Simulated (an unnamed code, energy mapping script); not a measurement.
## PrSn3: J from the energies of magnetic orders

How strongly do the moments of PrSn3 couple under PBE+U (6 eV)? The plan is to run several orders and fit a Heisenberg model.

Main program and level: unnamed code; PBE with U = 6 eV on Pr f; plane waves, collinear spin, no spin–orbit coupling.

In doubt: a part-filled 4f shell, where there is one, can sit in one of many states, so energies may not be the lowest and differences between runs may mislead.

### Step 1. The structure

It takes space group Pm-3m (No. 221, cubic). Conventional cell: a = 4.716 Å, b = 4.716 Å, c = 4.716 Å, α = 90.00°, β = 90.00°, γ = 90.00°. Nearest to Pr lie 12 Sn at 3.33 Å. Sn has 4 Pr at 3.33 Å and 8 Sn at 3.33 Å nearest. Farther neighbours are not listed.

Open 4f shells have many stationary orbital fillings and no spin–orbit coupling acts here, so energy differences of a few meV can stem from the filling and not from the order.

The U corrects the self-interaction that lets semilocal functionals spread d and f electrons too far. Its value here is typed, not computed.

### Step 2. Probe run

One run in the crystal's own cell, under PBE with U = 5.4 eV on Pr f, shows which elements keep a moment. Transition or f elements with 0.3 μB or more enter the spin model; moments induced on other atoms do not.

Input file input.yaml:

```yaml
crystal:
  lattice:
    - [4.716, 0.0, 0.0]
    - [0.0, 4.716, 0.0]
    - [0.0, 0.0, 4.716]
  atoms:
    - { symbol: Pr, position: [0.0, 0.0, 0.0], spin: 2.0 }
    - { symbol: Sn, position: [0.0, 0.5, 0.5] }
    - { symbol: Sn, position: [0.5, 0.0, 0.5] }
    - { symbol: Sn, position: [0.5, 0.5, 0.0] }
magnetization:
  spin_polarized: true
kpoints:
  mp_grid: { grid: [8, 8, 8] }
hamiltonian:
  xc: pbe
  hubbard: { sites: [{ species: Pr, l: f, u_eff: 5.4 }] }
scf:
  occupations: { method: fermi_dirac, width: 0.1 }
output:
  eigenvalues: true
```

The run is started by

```console
$ dft run input.yaml --threads 2 --pin off --max-ram 5120MiB --backend cpu --events-out ev --progress --plain --runs-dir out
```

Numbers of over 12 decimals in the logs are rounded to 6 here.

The log of the run:

```text
Pr: projections on atomic orbitals take those of the free atom [Kr 4d10] 4f3 5s2 5p6 5d0 6s2, of charge +0.00 (hamiltonian.pseudopotentials.projection_atoms); the dataset's partial waves leave at most 1.4e-3 of an orbital's norm unspanned inside its sphere
Sn: projections on atomic orbitals take those of the free atom [Kr] 4d10 5s2 5p2, of charge +0.00 (hamiltonian.pseudopotentials.projection_atoms); the dataset's partial waves leave at most 5.0e-6 of an orbital's norm unspanned inside its sphere
band count auto-derived: 37 (N_el = 55.0; filled up to band 28; 35 by the electrons, moments and atoms)
Engine: dft, aarch64-unknown-linux-gnu
Pseudopotentials: kind: paw
Pseudopotential: Pr, paw, valence charge 13, recommended cutoff 420 eV (normal), Pr.paw
Pseudopotential: Sn, paw, valence charge 14, recommended cutoff 420 eV (normal), Sn.paw
Functional definition: PBE
  parameter kappa = 0.804
  parameter beta = 0.066725
  exchange = pbe_x(kappa = kappa, mu = beta*pi^2/3)
  correlation = pbe_c(beta = beta)
Crystal: 4 atoms, lattice volume = 104.887 Å³
Basis set: ecut = 420 eV, 2103 PW (Γ)
Bands: 42, of which v1, the nominal top of the filled ones, is band 28 counted from 1 (27 counted from 0)
Symmetry: 48 space group operations
Space group: Pm-3m (ITA 221), of the structure as read, at distance tolerance 4.7e-5 Å
Magnetic group: BNS 221.92 (UNI 1594), of the structure as read, at distance tolerance 4.7e-5 Å
k-points: 35 of 512
Non-local potential: Pr, projectors of the file, l = 0: 3, l = 1: 2, l = 2: 2, l = 3: 3
Non-local potential: Sn, projectors of the file, l = 0: 2, l = 1: 2, l = 2: 2, l = 3: 2
PAW form: soft (Blöchl's): semilocal exchange-correlation on the pseudo side does not see the compensation charge
PAW one-centre angular grid: Pr, 590 points (default); XC on 64 Gauss nodes
PAW one-centre angular grid: Sn, 590 points (default); XC on 64 Gauss nodes
Initial density: superposition of atomic densities (chi_scale 0.1, normalization cell, long waves kept (reshape's long-wave potential 0.00 eV rms))
Initial wavefunctions: pseudopotential atomic-orbital guess
Functional: x = pbe(κ = 0.804, μ = 0.219515), c = pbe(β = 0.066725)
SCF iter   1: F=—  HF=-25010.268059 eV  |F-HF|=—  |Δ(HF+E_count)|=         —  Δρ=3.16e-2 (↑3.16e-2 ↓3.09e-2)  dr2=9.81e0  dr2_m=3.47e-1  M=2.107 μB ∫|m|=2.188 μB  β_m=0.30  ethr=3.10e-3  ⟨swp⟩=6.4  Hψ=11837  notcnv=0  defer=54
preconditioner: auto → Kerker (q_TF=auto, 2.450 Å⁻¹)  [metal: Δε(μ)=0.025 eV  Ē_g=16.221 eV  σ=0.100 eV  W_gap=0.06  n_scr=26 (ndim 8)  ℏωp=26.4 eV  f_vac=0.000  D(μ)=2.79/eV (n_scr^D=18)]
spin=Collinear: Kerker preconditioning applied to the charge; magnetization (m = ρ↑ − ρ↓) channel mixes plain (no charge-response kernel on spin).
[...]
SCF iter   6: F=—  HF=-25008.372459 eV  |F-HF|=—  |Δ(HF+E_count)|=   6.67e-7  Δρ=8.38e-6 (↑8.38e-6 ↓6.01e-6)  dr2=2.12e-7  dr2_m=1.63e-8  M=2.054 μB ∫|m|=2.120 μB  β_m=0.93  ethr=8.66e-9  ⟨swp⟩=2.0  Hψ=10923  notcnv=0
SCF iter   7: F=-25008.372459 eV  HF=-25008.372459 eV  |F-HF|=2.31e-8  |Δ(HF+E_count)|=   1.65e-7  Δρ=3.80e-6 (↑3.80e-6 ↓1.73e-6)  dr2=1.34e-8  dr2_m=3.53e-9  M=2.054 μB ∫|m|=2.120 μB  ethr=1.82e-10  ⟨swp⟩=4.6  Hψ=30181  notcnv=0
SCF 1 converged in 7 iterations: F = -25008.372459 eV  dr2 = 1.34e-8
[...]
Symmetry: 4 space group operations
k-points: 170 of 512
[...]
Starting moments: Σ|m| = 2 μB on 1 of 4 sites; this step starts from the density that it was given
[...]
spin=Collinear: Kerker preconditioning applied to the charge; magnetization (m = ρ↑ − ρ↓) channel mixes plain (no charge-response kernel on spin).
[...]
an SCF along what the orbitals of the run's state read of its open shells (or to have them read: on a GPU, or by another smearing), with 44 of the crystal's symmetry operations given up (170 k-points in place of 35), reached no lower state that the run goes on to. This is no proof of a minimum
SCF converged after 14 iterations (7 of them in the search for the orbital order of the open f shells)
Magnetization: 2.0540 μB (28.5270 up, 26.4730 down)
Absolute magnetization: 2.1143 μB (∫|ρ↑−ρ↓|, with the PAW one-centre terms)
Spin contamination: 0.0938 ħ² per cell (⟨S²⟩ above its minimum at these occupations)
Per-site moments (μB) at R_I (Å): [(2.024337, 1.375570), (-0.00308999, 1.375570), (-0.00308999, 1.375570), (-0.00977832, 1.375570)]
Free energy (F): -25008.372459 eV
Harris-Foulkes:  -25008.372459 eV  (|F-HF|=2.31e-8)
Internal energy: -25008.300504 eV  (E = F + TS)
E sigma→0 (E₀):  -25008.336481 eV
Entropy (-TS):   -0.071955 eV (-17.989 meV/atom)
Fermi energy:    12.947873 eV
--- Per-component energies (eV) ---
  E_band       = -192.448866
  E_kinetic    = 909.235199
  E_local      = -2859.516362  (includes V_loc(G=0)·N_el)
  E_nonlocal   = -40.691754
  E_hartree    = 1702.729429
  E_xc         = -1375.206803
  E_vxc        = -538.678883  (∫ρ·V_xc dr)
  E_hubbard    = 0.389430  (on-site DFT+U / exact-exchange correction)
  E_vhub       = -4.925372  (the Hubbard potential's part of the band-sum identity)
  E_paw        = -18049.197473  (= ΣΔE_a)
  E_vpaw       = -1063.329191  (= ΣTr[D̂ρ^β])
  E_aug_tail   = -0.000002  (compensation charges beyond the density's cutoff)
  E_ewald      = -5296.042169
  E_smearing   = -0.071955  (= −TS)
  E_closure    = -0.000000  (closes the sum)
  Σ components = -25008.372459   (vs F -25008.372459, Δ=0.00e0)
--- Band table (eV; the first three rows and the last of 210) ---
  k-point 0 ↑: bands = [... 24 lower, 10.1121, 10.1150, 10.1463, 13.5937, 13.9953, 14.0373, 14.0417, 14.1610, ... 10 higher]
  k-point 1 ↑: bands = [... 24 lower, 10.1101, 10.1429, 10.4695, 12.9979, 13.4740, 13.5356, 14.0168, 14.1767, ... 10 higher]
  k-point 2 ↑: bands = [... 24 lower, 10.0802, 10.1101, 11.2391, 11.8866, 13.0017, 13.0978, 14.0706, 14.1111, ... 10 higher]
  k-point 104 ↓: bands = [... 24 lower, 9.8525, 9.8626, 14.9525, 15.1075, 15.2013, 15.2162, 15.2725, 15.5496, ... 10 higher]
Occupation matrices written to <dir>
```

Elapsed: 3.1 min, on 2 threads of Arm Neoverse V2, shared host; peak memory 3.6 GiB.

In the SCF lines HF is the Harris–Foulkes energy and dr2 the Hartree energy of the density residual, in eV; the loop may stop once dr2 is under the threshold and the program's other checks hold. Hψ counts applications of the Hamiltonian.

Spin moment in the sphere by atom:

```
atom  spin moment in the sphere (μB)
 Pr1                            2.02
 Sn2                            0.00
 Sn3                            0.00
 Sn4                           -0.01
```

The run ends ferromagnetic; Pr carries the moments.

### Step 3. Order 1: parallel, cell A of 8 atoms

The parallel order is the zero of energy for this cell and mesh.

Input file input.yaml:

```yaml
crystal:
  lattice:
    - [-4.716, 0.0, -4.716]
    - [0.0, -4.716, -4.716]
    - [-4.716, -4.716, 0.0]
  atoms:
    - { symbol: Pr, position: [0.5, 0.5, 0.5], spin: 2.0 }
    - { symbol: Pr, position: [0.0, 0.0, 0.0], spin: 2.0 }
    - { symbol: Sn, position: [0.5, 0.0, 0.5] }
    - { symbol: Sn, position: [0.0, 0.5, 0.0] }
    - { symbol: Sn, position: [0.0, 0.5, 0.5] }
    - { symbol: Sn, position: [0.5, 0.0, 0.0] }
    - { symbol: Sn, position: [0.5, 0.5, 0.0] }
    - { symbol: Sn, position: [0.0, 0.0, 0.5] }
magnetization:
  spin_polarized: true
kpoints:
  mp_grid: { grid: [7, 7, 7] }
hamiltonian:
  xc: pbe
  hubbard: { sites: [{ species: Pr, l: f, u_eff: 6.0 }] }
scf:
  occupations: { method: fermi_dirac, width: 0.1 }
output:
  eigenvalues: true
  write_density: true
  write_potential: true
  elf: true
  volumetric_format: npy
```

The log of the run:

```text
[...]
Crystal: 8 atoms, lattice volume = 209.774 Å³
Basis set: ecut = 420 eV, 4111 PW (Γ)
Bands: 79, of which v1, the nominal top of the filled ones, is band 55 counted from 1 (54 counted from 0)
Symmetry: 96 space group operations
[...]
k-points: 20 of 343
[...]
SCF iter   1: F=—  HF=-50020.415919 eV  |F-HF|=—  |Δ(HF+E_count)|=         —  Δρ=3.10e-2 (↑3.10e-2 ↓3.06e-2)  dr2=1.83e1  dr2_m=6.97e-1  M=4.237 μB ∫|m|=4.387 μB  β_m=0.30  ethr=3.10e-3  ⟨swp⟩=6.1  Hψ=11756  notcnv=0  defer=47
[...]
SCF iter   7: F=—  HF=-50016.620062 eV  |F-HF|=—  |Δ(HF+E_count)|=   1.88e-4  Δρ=8.39e-5 (↑8.39e-5 ↓5.38e-5)  dr2=2.32e-5  dr2_m=5.74e-6  M=4.116 μB ∫|m|=4.247 μB  β_m=0.93  ethr=4.94e-7  ⟨swp⟩=2.0  Hψ=5764  notcnv=0
Symmetry: 16 space group operations
k-points: 64 of 343
[...]
SCF iter   1: F=—  HF=-50016.634849 eV  |F-HF|=—  |Δ(HF+E_count)|=         —  Δρ=2.00e-2 (↑2.00e-2 ↓6.86e-4)  dr2=1.34e-1  dr2_m=2.02e-1  M=4.079 μB ∫|m|=4.246 μB  ethr=9.09e-7  ⟨swp⟩=9.4  Hψ=58231  notcnv=0  defer=173
[...]
SCF iter  10: F=-50016.654540 eV  HF=-50016.654540 eV  |F-HF|=7.86e-8  |Δ(HF+E_count)|=   6.04e-7  Δρ=2.33e-6 (↑2.33e-6 ↓4.34e-7)  dr2=3.09e-9  dr2_m=2.69e-9  M=4.068 μB ∫|m|=4.235 μB  ethr=5.11e-12  ⟨swp⟩=4.2  Hψ=28621  notcnv=0
SCF 1 converged in 10 iterations: F = -50016.654540 eV  dr2 = 3.09e-9
[...]
SCF converged after 17 iterations (7 of them in the search for the orbital order of the open f shells)
Magnetization: 4.0676 μB (57.0338 up, 52.9662 down)
Absolute magnetization: 4.2233 μB (∫|ρ↑−ρ↓|, with the PAW one-centre terms)
[...]
Per-site moments (μB) at R_I (Å): [(2.018401, 1.375570), (2.018401, 1.375570), (-0.012941, 1.375570), (-0.012941, 1.375570), (-0.00529855, 1.375570), (-0.00529855, 1.375570), (-0.00529855, 1.375570), (-0.00529855, 1.375570)]
Free energy (F): -50016.654540 eV
[...]
Internal energy: -50016.515093 eV  (E = F + TS)
E sigma→0 (E₀):  -50016.584817 eV
Entropy (-TS):   -0.139447 eV (-17.431 meV/atom)
Fermi energy:    12.950771 eV
[...]
--- Band table (eV; the first three rows and the last of 128) ---
  k-point 0 ↑: bands = [... 51 lower, 9.8093, 10.1212, 10.1228, 10.1501, 13.7914, 13.9842, 14.0275, 14.0316, ... 20 higher]
  k-point 1 ↑: bands = [... 51 lower, 9.8474, 9.8614, 10.4702, 10.4795, 13.0279, 13.1714, 14.0994, 14.1919, ... 20 higher]
  k-point 2 ↑: bands = [... 51 lower, 10.0472, 10.1616, 11.2443, 11.2483, 12.0489, 12.1584, 14.1614, 14.1674, ... 20 higher]
  k-point 63 ↓: bands = [... 51 lower, 11.9895, 13.0703, 13.0928, 13.3444, 13.5768, 13.6402, 13.6613, 14.7519, ... 20 higher]
Occupation matrices written to <dir>
```

Run time: 3 min. Hardware: 2 threads; peak memory 1.8 GiB; 5.9 min of CPU time.

Spin moment in the sphere by atom:

```
atom  spin moment in the sphere (μB)
 Pr1                            2.02
 Pr2                            2.02
 Sn3                           -0.01
 Sn4                           -0.01
 Sn5                           -0.01
 Sn6                           -0.01
 Sn7                           -0.01
 Sn8                           -0.01
```

The run ends ferromagnetic.

Spin density in the ac plane at fractional y = 0.000, with atoms of Pr and Sn within 0.2 Å of it.

Ten even steps from '0' (0.0 e/Å³) to '9' (3.0 e/Å³), each cell a mean:
```
8510000000000000003
2210000000000000000
0000000000000000000
0000000000000000000
0000000000000000000
0000000000000000000
0000000000000000000
0000000000000000000
0000000000000000000
0000000000000000000
0000000000000000000
0000000000000000000
0000000000000000000
0000000000000000000
0000000000000000000
0000000000000000000
0000000000000000011
4000000000000000025
9400000000000000028
```
Columns run along a (6.7 Å), rows up along c (6.7 Å). Atoms in or near the plane, at fractional coordinates: Pr at (0.00, 0.00), Sn at (0.50, 0.50), Sn at (0.50, 0.00), Sn at (0.00, 0.50).

ELF in the ac plane at fractional y = 0.000, with atoms of Pr and Sn within 0.2 Å of it. It is the smooth field of the valence electrons, not physical close to the nuclei.

Values, 10 rows by 16 columns, each cell a mean:
```
0.67 0.79 0.80 0.37 0.20 0.38 0.35 0.18 0.07 0.10 0.30 0.39 0.31 0.24 0.62 0.80
0.61 0.66 0.63 0.32 0.15 0.27 0.39 0.37 0.32 0.30 0.32 0.37 0.39 0.27 0.19 0.37
0.29 0.20 0.16 0.19 0.31 0.40 0.40 0.38 0.36 0.33 0.32 0.33 0.37 0.39 0.39 0.36
0.33 0.39 0.36 0.35 0.41 0.36 0.30 0.25 0.30 0.33 0.30 0.29 0.34 0.32 0.29 0.26
0.04 0.21 0.34 0.38 0.38 0.33 0.19 0.02 0.04 0.20 0.32 0.35 0.35 0.33 0.20 0.02
0.07 0.10 0.29 0.33 0.34 0.33 0.31 0.18 0.07 0.10 0.30 0.37 0.39 0.38 0.34 0.19
0.36 0.33 0.33 0.34 0.32 0.28 0.31 0.33 0.32 0.32 0.36 0.41 0.36 0.27 0.33 0.39
0.26 0.33 0.37 0.38 0.37 0.34 0.33 0.34 0.38 0.39 0.39 0.30 0.19 0.20 0.23 0.24
0.69 0.37 0.18 0.30 0.40 0.33 0.28 0.25 0.30 0.38 0.37 0.19 0.19 0.61 0.80 0.78
0.60 0.81 0.57 0.22 0.37 0.37 0.20 0.02 0.04 0.21 0.37 0.35 0.20 0.61 0.84 0.62
```
Columns run along a (6.7 Å), rows up along c (6.7 Å). Atoms in or near the plane, at fractional coordinates: Pr at (0.00, 0.00), Sn at (0.50, 0.50), Sn at (0.50, 0.00), Sn at (0.00, 0.50).

### Step 4. Run 2 (compensated +−; cell A, 8 atoms)

This order reverses 6 of the 6 neighbours at 4.72 Å and 0 of the 12 neighbours at 6.67 Å, counted for an average magnetic atom.

Changes to input.yaml since step 3:

```diff
@@ -7,3 +7,3 @@
     - { symbol: Pr, position: [0.5, 0.5, 0.5], spin: 2.0 }
-    - { symbol: Pr, position: [0.0, 0.0, 0.0], spin: 2.0 }
+    - { symbol: Pr, position: [0.0, 0.0, 0.0], spin: -2.0 }
     - { symbol: Sn, position: [0.5, 0.0, 0.5] }
```

The log of the run:

```text
[...]
Crystal: 8 atoms, lattice volume = 209.774 Å³
Basis set: ecut = 420 eV, 4111 PW (Γ)
Bands: 79, of which v1, the nominal top of the filled ones, is band 55 counted from 1 (54 counted from 0)
Symmetry: 48 space group operations
[...]
k-points: 20 of 343
[...]
Starting magnetic order: antiferromagnet; a translation exchanges its spin sublattices: spin-degenerate at every k-point
[...]
SCF iter   1: F=—  HF=-50020.415248 eV  |F-HF|=—  |Δ(HF+E_count)|=         —  Δρ=3.07e-2 (↑3.07e-2 ↓3.07e-2)  dr2=1.82e1  dr2_m=6.96e-1  M=-0.000 μB ∫|m|=4.369 μB  β_m=0.30  ethr=3.10e-3  ⟨swp⟩=5.8  Hψ=11682  notcnv=0  defer=57
[...]
SCF iter   7: F=—  HF=-50016.622245 eV  |F-HF|=—  |Δ(HF+E_count)|=   1.72e-4  Δρ=6.39e-5 (↑6.39e-5 ↓6.25e-5)  dr2=2.23e-5  dr2_m=4.30e-6  M=-0.000 μB ∫|m|=4.285 μB  β_m=0.96  ethr=4.72e-7  ⟨swp⟩=2.0  Hψ=5656  notcnv=0
Symmetry: 8 space group operations
k-points: 64 of 343
[...]
SCF iter   1: F=—  HF=-50016.635651 eV  |F-HF|=—  |Δ(HF+E_count)|=         —  Δρ=1.42e-2 (↑1.42e-2 ↓1.42e-2)  dr2=1.34e-1  dr2_m=2.02e-1  M=-0.000 μB ∫|m|=4.264 μB  ethr=9.09e-7  ⟨swp⟩=9.3  Hψ=57011  notcnv=0  defer=299
[...]
SCF iter   9: F=-50016.655322 eV  HF=-50016.655322 eV  |F-HF|=6.75e-8  |Δ(HF+E_count)|=   3.11e-7  Δρ=1.50e-6 (↑1.50e-6 ↓1.50e-6)  dr2=4.28e-9  dr2_m=2.09e-9  M=-0.000 μB ∫|m|=4.252 μB  ethr=1.01e-11  ⟨swp⟩=4.5  Hψ=31127  notcnv=0
SCF 1 converged in 9 iterations: F = -50016.655322 eV  dr2 = 4.28e-9
[...]
SCF converged after 16 iterations (7 of them in the search for the orbital order of the open f shells)
Magnetization: -0.0000 μB (55.0000 up, 55.0000 down)
Absolute magnetization: 4.2425 μB (∫|ρ↑−ρ↓|, with the PAW one-centre terms)
[...]
Per-site moments (μB) at R_I (Å): [(2.028791, 1.375570), (-2.028791, 1.375570), (-5.772456607027014e-9, 1.375570), (-5.772456744648963e-9, 1.375570), (-5.772456241010192e-9, 1.375570), (-5.772457135760135e-9, 1.375570), (1.7920036409251144e-8, 1.375570), (-2.6197611467205142e-8, 1.375570)]
Free energy (F): -50016.655322 eV
[...]
Internal energy: -50016.516262 eV  (E = F + TS)
E sigma→0 (E₀):  -50016.585792 eV
Entropy (-TS):   -0.139060 eV (-17.382 meV/atom)
Fermi energy:    12.950521 eV
[...]
--- Band table (eV; the first three rows and the last of 128) ---
  k-point 0 ↑: bands = [... 51 lower, 10.1353, 10.1413, 13.9095, 14.1077, 14.1518, 14.1713, 14.3522, 14.4950, ... 20 higher]
  k-point 1 ↑: bands = [... 51 lower, 10.4803, 10.4836, 13.0584, 13.1687, 14.1292, 14.3241, 14.4026, 14.4989, ... 20 higher]
  k-point 2 ↑: bands = [... 51 lower, 11.2692, 11.2755, 12.0407, 12.1158, 14.1613, 14.3695, 14.5415, 14.6001, ... 20 higher]
  k-point 63 ↓: bands = [... 51 lower, 11.2059, 11.9560, 12.0267, 13.0699, 13.0926, 13.3149, 13.5746, 13.6356, ... 20 higher]
Occupation matrices written to <dir>
```

The job ended after 2.9 min (2 threads; peak memory 1.8 GiB; 5.8 min of CPU time).

Spin moment in the sphere by atom:

```
atom  spin moment in the sphere (μB)
 Pr1                            2.03
 Pr2                           -2.03
 Sn3                            0.00
 Sn4                            0.00
 Sn5                            0.00
 Sn6                            0.00
 Sn7                            0.00
 Sn8                            0.00
```

The run ends antiferromagnetic, 0.49 meV a magnetic atom below the parallel order of its cell (energies taken at zero occupation width, not the printed F).

Spin density in the ac plane at fractional y = 0.000, with atoms of Pr and Sn within 0.2 Å of it.

Ten even steps from '_' (-3.1 e/Å³) to '@' (0.0 e/Å³), each cell a mean:
```
..==%%@@@@@@@@@@@@@@@@@@@@@@@@@@@@@@++
**##@@@@@@@@@@@@@@@@@@@@@@@@@@@@@@@@@@
@@@@@@@@@@@@@@@@@@@@@@@@@@@@@@@@@@@@@@
@@@@@@@@@@@@@@@@@@@@@@@@@@@@@@@@@@@@@@
@@@@@@@@@@@@@@@@@@@@@@@@@@@@@@@@@@@@@@
@@@@@@@@@@@@@@@@@@@@@@@@@@@@@@@@@@@@@@
@@@@@@@@@@@@@@@@@@@@@@@@@@@@@@@@@@@@@@
@@@@@@@@@@@@@@@@@@@@@@@@@@@@@@@@@@@@@@
@@@@@@@@@@@@@@@@@@@@@@@@@@@@@@@@@@@@@@
@@@@@@@@@@@@@@@@@@@@@@@@@@@@@@@@@@@@@@
@@@@@@@@@@@@@@@@@@@@@@@@@@@@@@@@@@@@@@
@@@@@@@@@@@@@@@@@@@@@@@@@@@@@@@@@@@@@@
@@@@@@@@@@@@@@@@@@@@@@@@@@@@@@@@@@@@@@
@@@@@@@@@@@@@@@@@@@@@@@@@@@@@@@@@@@@@@
@@@@@@@@@@@@@@@@@@@@@@@@@@@@@@@@@@@@@@
@@@@@@@@@@@@@@@@@@@@@@@@@@@@@@@@@@@@@@
%%@@@@@@@@@@@@@@@@@@@@@@@@@@@@@@@@%%%%
++%%@@@@@@@@@@@@@@@@@@@@@@@@@@@@@@##==
__++@@@@@@@@@@@@@@@@@@@@@@@@@@@@@@##..
```
Columns run along a (6.7 Å), rows up along c (6.7 Å). Atoms in or near the plane, at fractional coordinates: Pr at (0.00, 0.00), Sn at (0.50, 0.50), Sn at (0.50, 0.00), Sn at (0.00, 0.50).

ELF in the ac plane at fractional y = 0.000, with atoms of Pr and Sn within 0.2 Å of it. It is the smooth field of the valence electrons, not physical close to the nuclei.

Values, 10 rows by 16 columns, each cell a mean:
```
0.67 0.79 0.82 0.39 0.20 0.38 0.35 0.18 0.07 0.10 0.30 0.39 0.31 0.23 0.60 0.78
0.61 0.66 0.63 0.32 0.15 0.28 0.39 0.37 0.32 0.30 0.32 0.37 0.39 0.27 0.19 0.36
0.28 0.20 0.16 0.19 0.31 0.40 0.40 0.38 0.36 0.33 0.32 0.33 0.37 0.39 0.39 0.35
0.33 0.38 0.35 0.35 0.42 0.36 0.30 0.25 0.30 0.33 0.30 0.30 0.34 0.32 0.29 0.26
0.04 0.21 0.34 0.38 0.38 0.33 0.19 0.02 0.04 0.20 0.32 0.35 0.35 0.32 0.20 0.02
0.07 0.10 0.29 0.33 0.34 0.33 0.31 0.18 0.07 0.10 0.30 0.37 0.39 0.38 0.34 0.19
0.36 0.33 0.33 0.34 0.32 0.28 0.31 0.33 0.32 0.32 0.36 0.41 0.37 0.27 0.33 0.38
0.26 0.32 0.37 0.38 0.37 0.34 0.33 0.34 0.38 0.39 0.39 0.31 0.20 0.20 0.23 0.25
0.68 0.35 0.17 0.30 0.40 0.33 0.28 0.25 0.30 0.37 0.37 0.19 0.20 0.63 0.80 0.78
0.59 0.79 0.56 0.22 0.37 0.37 0.20 0.02 0.04 0.21 0.37 0.35 0.21 0.63 0.85 0.62
```
Columns run along a (6.7 Å), rows up along c (6.7 Å). Atoms in or near the plane, at fractional coordinates: Pr at (0.00, 0.00), Sn at (0.50, 0.50), Sn at (0.50, 0.00), Sn at (0.00, 0.50).

(Continued in part 2 of 2.)

[Logs and program files are shortened in this print: banners, set-up blocks, solver, clock and traceback lines can be left out without a mark of their own.]

[Logs are printed without paths, hosts, clocks, repeated set-up lines and the standing remarks that a program may print on its own settings, such as how far it seeks lower states.]

[Hosts, paths, dates, database ids (printed as entryN), source tags and the programs' standing remarks are cut or masked in the printed files.]

[Where a cell is said to come from a database of computed structures, the database is the Materials Project.]
